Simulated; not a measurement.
# Sn_O (0) in a 36-atom cell of LaOF (R-3m), part 2 of 2

Wanted: the geometry of Sn_O at charge 0 in LaOF (R-3m), and the states that it brings. We take a cell of 36 host atoms with 1 O taken out and 1 Sn put in.

Plane-wave PAW DFT, LDA; relaxation and single points of a defect supercell.

So far: Set-up; Geometry, LDA.

## 2. Geometry, LDA (continued)

Level of this step: plane-wave PAW DFT, LDA; relaxation of all atoms of a defect supercell.

The steps of the relaxation (22 of 28):

```csv
step,energy less that of the first step (eV),largest force component (eV/Å)
1,0.0000,8.0010
2,-3.9720,2.5131
4,-6.0581,0.5634
5,-6.2747,0.7573
6,-6.4557,0.4868
7,-6.5291,0.1284
9,-6.5832,0.1831
10,-6.6028,0.1297
11,-6.6220,0.1996
13,-6.8461,0.3954
14,-6.9798,0.3566
15,-7.1445,0.3030
16,-7.1876,0.3271
18,-7.2694,0.2015
19,-7.3294,0.1821
20,-7.3914,0.1625
22,-7.4958,0.1604
23,-7.3171,0.5863
24,-7.5176,0.2018
25,-7.5181,0.2136
27,-7.5251,0.0377
28,-7.5254,0.0106
```

Relaxation step 23 was tried and not accepted.

The atoms that moved most (Å, from the sites as typed, ahead of the random displacement, the mean shift of all atoms taken out):

```csv
atom,dx,dy,dz,length
F11,1.582,0.903,-0.497,1.888
Sn27,-0.011,0.226,-1.800,1.814
La20,0.290,0.236,0.118,0.392
La26,-0.329,0.018,0.162,0.368
F35,-0.284,-0.135,0.128,0.339
La8,-0.114,-0.268,0.046,0.295
O3,0.021,0.043,0.286,0.290
F17,-0.175,-0.144,0.003,0.226
```

Final coordinates:

```xyz
36
Lattice="-3.9769 6.8882 0.0000 -11.9307 0.0000 0.0000 -1.9885 1.1480 6.6092" Properties=species:S:1:pos:R:3 pbc="T T T"
La   -2.0197    1.1781    1.6619
La   -5.9408    3.3667    5.0941
O    -3.9512    2.3423    6.0197
O    -4.0155    2.2599    0.8225
F    -1.8212    1.2001    4.1203
F    -6.1522    3.4523    2.6037
La   -5.8855    1.1832    1.5459
La  -10.0516    3.1790    5.1497
O    -7.9278    2.3113    5.6921
O    -7.9531    2.3364    0.7923
F    -4.3788    2.0540    3.5433
F    -9.8970    3.2520    2.5904
La  -10.0044    1.0854    1.5368
La  -14.0224    3.4450    5.2345
O   -12.0070    2.2215    5.8408
O   -11.9568    2.3039    1.0011
F   -10.1118    1.0072    4.0432
F   -13.9718    3.4273    2.6211
La   -4.0165    4.4929    1.5900
La   -7.6591    7.1273    5.2215
O    -5.9418    5.6625    5.7849
O    -6.0366    5.5926    0.8420
F    -3.9775    4.6184    4.1060
F    -7.8030    6.7618    2.4938
La   -7.9696    4.5469    1.5914
La  -12.2552    6.9090    5.2656
Sn   -9.9487    5.9693    3.9333
O   -10.0531    5.7493    0.7963
F    -7.9873    4.7332    4.0892
F   -12.0633    6.9938    2.6025
La  -11.9534    4.5774    1.6810
La  -15.9715    6.7922    5.2228
O   -14.0449    5.6923    5.9030
O   -13.9944    5.6584    0.9793
F   -12.2095    4.4597    4.1684
F   -15.9956    6.8106    2.5836
```

The largest force component ends at 0.0106 eV/Å, within the tolerance of 0.02 eV/Å. The energy fell by 7.53 eV, counted from the randomly displaced start.

Neighbours of Sn27 at the end:

```csv
atom,distance (Å)
F29,2.324
F30,2.700
F24,2.703
F35,2.729
La26,2.824
La20,2.871
F12,3.031
La8,3.046
```

## 3. Single point on the relaxed structure

This run also reports how far each state near the gap is spread.

Contents of q0.point/input.yaml:

```yaml
crystal:
  checkpoint: "../q0.relax_smeared.run"
  host: checkpoint
basis:
  ecutwfc: 420
  xc_grid: 2
hamiltonian:
  xc: lda
kpoints:
  mp_grid: { grid: [1, 1, 1] }
scf:
  occupations: { method: fermi_dirac, width: 0.01 }
  max_iter: 80
output:
  forces: true
  eigenvalues: true
  charged_corrections:
    epsilon: [3.81, 3.81, 3.51]
    static_epsilon: [13.95, 13.95, 12.34]
    defect_position: [0.688649, 0.459099, 0.868105]
  eigenstates: { localisation: true }
  populations: true
  band_densities: [{ bands: [v1, v1] }, { bands: [c1, c1] }]
  write_density: true
  write_potential: true
  volumetric_format: npy
  elf: true
checkpoint:
  write: "../q0.point.run"
  compress: false
  write_wavefunctions: false
  write_every: 100000
```

Started as:

```
dft run input.yaml --threads 2 --pin off --max-ram 3768MiB --backend cpu --events-out ev --progress --plain --runs-dir out
```

Numbers of over 12 decimals in the logs are rounded to 6 here.

What it wrote:

```text
[...]
crystal.checkpoint: the structure is that of <dir>, a `relax` run, at its step 28: its result, under lda at a charge of 0 e; 36 atoms read, 0 with a starting moment; no density is read with it (checkpoint.read); crystal.structure_sha256 for this input is
La: projections on atomic orbitals take those of the free atom [Kr 4d10] 4f0 5s2 5p6 5d1 6s2, of charge +0.00 (hamiltonian.pseudopotentials.projection_atoms); the dataset's partial waves leave at most 1.9e-5 of an orbital's norm unspanned inside its sphere
[...]
Crystal: 36 atoms, lattice volume = 543.156 Å³
Basis set: ecut = 420 eV, 10611 PW (Γ), exchange–correlation on 108×160×96 points (8 copies of the dense FFT grid, shifted against one another)
Bands: 184, of which v1, the nominal top of the filled ones, is band 148 counted from 1 (147 counted from 0)
Symmetry: 1 space group operations
[...]
k-points: 1
[...]
SCF iter   1: F=—  HF=-94494.541266 eV  |F-HF|=—  |Δ(HF+E_count)|=         —  Δρ=1.90e-2  dr2=2.28e0  ethr=1.77e-3  ⟨swp⟩=7.0  Hψ=754  notcnv=0  defer=23
[...]
SCF iter  11: F=-94493.981566 eV  HF=-94493.981566 eV  |F-HF|=4.37e-11  |Δ(HF+E_count)|=   1.03e-8  Δρ=1.13e-6  dr2=7.77e-9  ethr=3.38e-11  ⟨swp⟩=10.0  Hψ=1267  notcnv=0
SCF 1 converged in 11 iterations: F = -94493.981566 eV  dr2 = 7.77e-9
[...]
SCF converged after 11 iterations
Free energy (F): -94493.981566 eV
[...]
Internal energy: -94493.981566 eV  (E = F + TS)
E sigma→0 (E₀):  -94493.981566 eV
Fermi energy:    12.168918 eV
[...]
--- Forces (eV/Å), atoms counted from 1 ---
  atom   1  La     0.00286027     0.00328467    -0.00216792
  atom   2  La     0.00070387     0.00083541     0.00122906
  [... 5 atoms left out ...]
  atom   8  La    -0.00853643     0.00082514    -0.00078898
  [... 1 atom left out ...]
  atom  10  O      0.00653924    -0.00077808    -0.00061685
  [... 9 atoms left out ...]
  atom  20  La     0.00390526    -0.00263597    -0.00421653
  [... 1 atom left out ...]
  atom  22  O     -0.00348357    -0.00271096     0.00228980
  [... 2 atoms left out ...]
  atom  25  La     0.00074432     0.00038719    -0.00227074
  atom  26  La     0.00444590    -0.00417958    -0.00530794
  atom  27  Sn     0.00836962     0.00199403     0.00441334
  atom  28  O     -0.00362661     0.00511836     0.00679684
  atom  29  F     -0.00461562    -0.00061021    -0.00101404
  [... 5 atoms left out ...]
  atom  35  F      0.00076434    -0.01060277    -0.00312781
  [... 1 atom left out ...]
  max |Σ_I F_I| component: 5.30e-6 eV/Å
--- Band table (eV) ---
[...]
--- Löwdin populations: 36 sites ---
  site symbol       q [e]
     0     La     10.0619
     1     La     10.0731
  [... 5 atoms left out ...]
     7     La     10.2348
  [... 1 atom left out ...]
     9      O      6.5198
  [... 9 atoms left out ...]
    19     La     10.3002
  [... 1 atom left out ...]
    21      O      6.5186
  [... 2 atoms left out ...]
    24     La     10.1140
    25     La     10.3720
    26     Sn     13.8654
    27      O      6.4640
    28      F      7.3880
  [... 5 atoms left out ...]
    34      F      7.3684
  [... 1 atom left out ...]
  spilling = 0.002151 (of n_electrons = 296.000000)
--- Band densities, each state counted as filled ---
  window                                       electrons  max residual (eV)  cut levels
  bands: [v1, v1]                               2.000000             1.3e-9           0
  bands: [c1, c1]                               2.000000             2.5e-4           0
```

It took 9 s on 2 threads of Arm Neoverse V2, shared host; peak memory 0.65 GiB.

In the SCF lines HF is the Harris–Foulkes energy and dr2 the Hartree energy of the density residual, in eV; the loop may stop once dr2 is under the threshold and the program's other checks hold. Hψ counts applications of the Hamiltonian.

States next to the filling edge at the first k-point, on the run's own zero (eigenstates.tsv). The participation number counts the atoms that a state is spread over, of 36; bands count from 0.

```csv
spin,band,energy (eV),occupation,participation,largest share on,share
both,142,8.726,2.00,7.7,O34,0.28
both,143,8.860,2.00,11.7,O34,0.14
both,144,8.968,2.00,11.4,O4,0.14
both,145,9.001,2.00,6.9,O3,0.26
both,146,11.307,2.00,5.6,Sn27,0.39
both,147,11.690,2.00,5.5,Sn27,0.40
both,148,12.648,0.00,7.5,Sn27,0.30
both,149,13.413,0.00,19.4,La8,0.10
both,150,13.471,0.00,20.3,La25,0.11
both,151,13.595,0.00,22.3,La20,0.12
both,152,13.614,0.00,15.9,La26,0.17
```

Under LDA at the zone centre alone, the highest filled state is spread over 5 of 36 atoms, and the lowest empty one, 0.96 eV above it, is spread over 8 of 36 atoms.

Valence electrons by atom (Löwdin), nearest atoms first, with the excess over far atoms of the same element, which can also hold differences between inequivalent host sites (the log counts sites from 0):

```csv
atom,distance from the centre (Å),electrons,excess
Sn27,1.82,13.865,-
La25,2.46,10.114,0.027
La8,2.63,10.235,0.148
La26,2.63,10.372,0.285
La20,2.72,10.300,0.214
F29,2.75,7.388,0.023
O22,2.76,6.519,0.027
O10,2.80,6.520,0.029
```

Smooth density of the highest filled band in the ac plane at fractional y = 0.459, through the centre, with atoms of O and La and Sn within 0.45 Å of it.

Ten steps, logarithmic in the rise over the least value, from '_' (0.00 × 1e-2 Å⁻³) to '@' (8.85 × 1e-2 Å⁻³), each cell a mean:
```
______::--::::....____..::--::..____..::....
..__..==**==::::....__::------..__..--------
--....++##++::::::..__::======::__::==++++++
**==..::==--..::::::__--++**++==__==**######
##++--..______..::..__--**####++..++##%%%%%%
%%**++--::____......__--**##%%**::++##@@@@%%
%%##**==--::........__..++##%%****%%%%@@@@@@
%%##**++==::......____..--**%%####@@@@%%@@@@
%%##**++==::......______::++####++**##%%@@@@
%%##**++--::......______::==**##++..==##%%%%
##**++==--::..........__..==++**++::::**####
**++==::..______....::::__--++++==::__--++**
::......__________..--==::::====--..____::::
--++**++::__________::--==::::::..__________
--++**==..____________..----::..______..____
__::----::..________....::::............____
__..--====--..____....::----..__..__________
__..----==--..______..::----::______________
____..::--::::..______::::--::______________
```
Columns run along a (8.0 Å), rows up along c (7.0 Å). Atoms in or near the plane, at fractional coordinates: O at (0.19, 0.86), La at (0.62, 0.24), Sn at (0.77, 0.60).

Smooth density of the lowest empty band in the ac plane at fractional y = 0.459, through the centre, with atoms of O and La and Sn within 0.45 Å of it.

Ten steps, logarithmic in the rise over the least value, from '_' (0.000 Å⁻³) to '@' (0.090 Å⁻³), each cell a mean:
```
....::--::______..::--========--..______..::
::::--++++..__..::--====++++==--________..::
::::::==++::____::--==++++++++--..::----....
....__..----____..::==++******++::--++**++--
--..____....______..--==**####**--==##%%##**
**==::....__________..::++##%%##====##%%%%%%
##++--::..____________..--##@@%%##%%##%%@@%%
##**==--..________..__..::**@@@@@@@@##**%%%%
##**==--::________....__::**%%@@@@##++==####
**++==--::..______....::--**%%@@@@%%++::++**
======--::..________..::==**##%%%%%%**--::--
::----::..____________..==**######**++--....
..__..______________..::::++##**++++==--::..
--::----..________..::----====--::........::
::::----::..______....----==++++--::..____..
____::::..______....__..--==++**++----..____
____..::..______..____::==++----==----..____
____________________..--==++==::......______
__________________..::--==++==--____________
```
Columns run along a (8.0 Å), rows up along c (7.0 Å). Atoms in or near the plane, at fractional coordinates: O at (0.19, 0.86), La at (0.62, 0.24), Sn at (0.77, 0.60).

Electrostatic potential energy in the ac plane at fractional y = 0.459, through the centre, with atoms of O and La and Sn within 0.45 Å of it. With pseudopotentials it is smooth inside the atoms' cores, unlike the true potential.

Ten even steps from '_' (-34 eV) to '@' (15 eV), each cell a mean:
```
@@@@@@****@@@@@@@@@@@@@@@@@@@@@@@@@@@@@@@@@@
@@@@**..__==@@@@@@@@@@@@@@@@@@@@@@@@@@@@@@@@
@@@@##..__..##@@@@%%@@@@@@@@@@@@@@@@@@@@@@@@
@@@@@@++::::##@@@@%%%%@@@@@@@@@@@@@@@@@@@@@@
@@@@@@@@%%%%@@@@@@@@@@@@@@@@%%######%%@@@@@@
@@@@@@@@@@@@@@@@@@@@@@@@@@@@##++******##@@@@
@@@@@@@@@@@@@@@@@@@@@@@@@@%%****@@@@%%**%%@@
@@@@@@@@@@@@@@@@@@@@@@@@@@@@##**@@@@@@**##@@
@@@@@@@@@@@@@@@@@@@@@@@@@@@@%%**##@@%%**##@@
@@@@@@@@@@@@@@@@@@@@@@@@@@@@@@%%********%%@@
@@%%@@@@@@@@@@@@@@@@@@%%%%%%@@@@%%%%##%%%%@@
######%%@@@@@@@@@@%%%%******##%%@@@@@@@@@@%%
++----++##@@@@@@@@%%**--....==##@@@@@@@@%%##
::____..++%%@@@@@@%%**..______==%%@@@@@@%%##
::______--##@@@@@@%%**..______::##@@@@@@@@##
++..____--##@@@@@@@@%%==______::##@@@@@@@@%%
##++----++##@@@@@@@@@@##++::--++##@@@@@@@@@@
@@%%######%%@@@@@@@@@@@@%%######%%@@@@@@@@@@
@@@@@@@@@@@@@@@@@@@@@@@@@@@@%%@@@@@@@@@@@@@@
```
Columns run along a (8.0 Å; values clipped at the 3rd and 97th percentile), rows up along c (7.0 Å). Atoms in or near the plane, at fractional coordinates: O at (0.19, 0.86), La at (0.62, 0.24), Sn at (0.77, 0.60).

## 4. Results

```
charge                                                                 : 0
total moment                                                           : none, the run has no spin polarisation
energy gained in the first finished relaxation of this state as set up : 7.53 eV, from the randomly displaced start
largest displacement from the ideal sites                              : 1.89 Å
neighbours of Sn27                                                     : F 2.32, F 2.70, F 2.70, F 2.73, La 2.82, La 2.87 Å
move of Sn27 off its site                                              : 1.81 Å
highest filled state at the first k-point                              : spread over 5 of 36 atoms
lowest empty state at the first k-point                                : 0.96 eV above it, spread over 8 of 36 atoms
```

What this shows: At charge 0 the cell relaxes by 7.53 eV from its start (a figure that depends in part on that start) in its first finished relaxation; after the last one (LDA) atoms stand up to 1.89 Å from the ideal sites; at the first k-point the highest filled state is spread over 5 of 36 atoms and the lowest empty one lies 0.96 eV above it. The energy fell by 7.525 eV from the randomly displaced start; against the sites as typed, F11 ends farthest off, by 1.89 Å, once the mean shift is taken out. Sn27 ends 1.82 Å from where it was put, so the defect's name tells the start alone. Fixed occupations did not converge here, and a width of 0.01 eV did. Limits: sampling at the zone centre alone can move energies of charged and open-shell states by tenths of an eV or more in cells of this size; the images are only 7.0 Å apart; LDA makes the gap too small and tends to spread out bound carriers; spin–orbit coupling, which can matter with heavy atoms, is left out.

[Logs are printed without paths, hosts, clocks, repeated set-up lines and the standing remarks that a program may print on its own settings, such as how far it seeks lower states.]

[Hosts, paths, dates, database ids (printed as entryN), source tags and the programs' standing remarks are cut or masked in the printed files.]

[A defect's name tells the site on which it was built; relaxed atoms can leave that site.]

[For some hosts the program warned that the k-mesh of the response run may be too coarse for force constants and the static dielectric constant; such warnings are not shown here.]
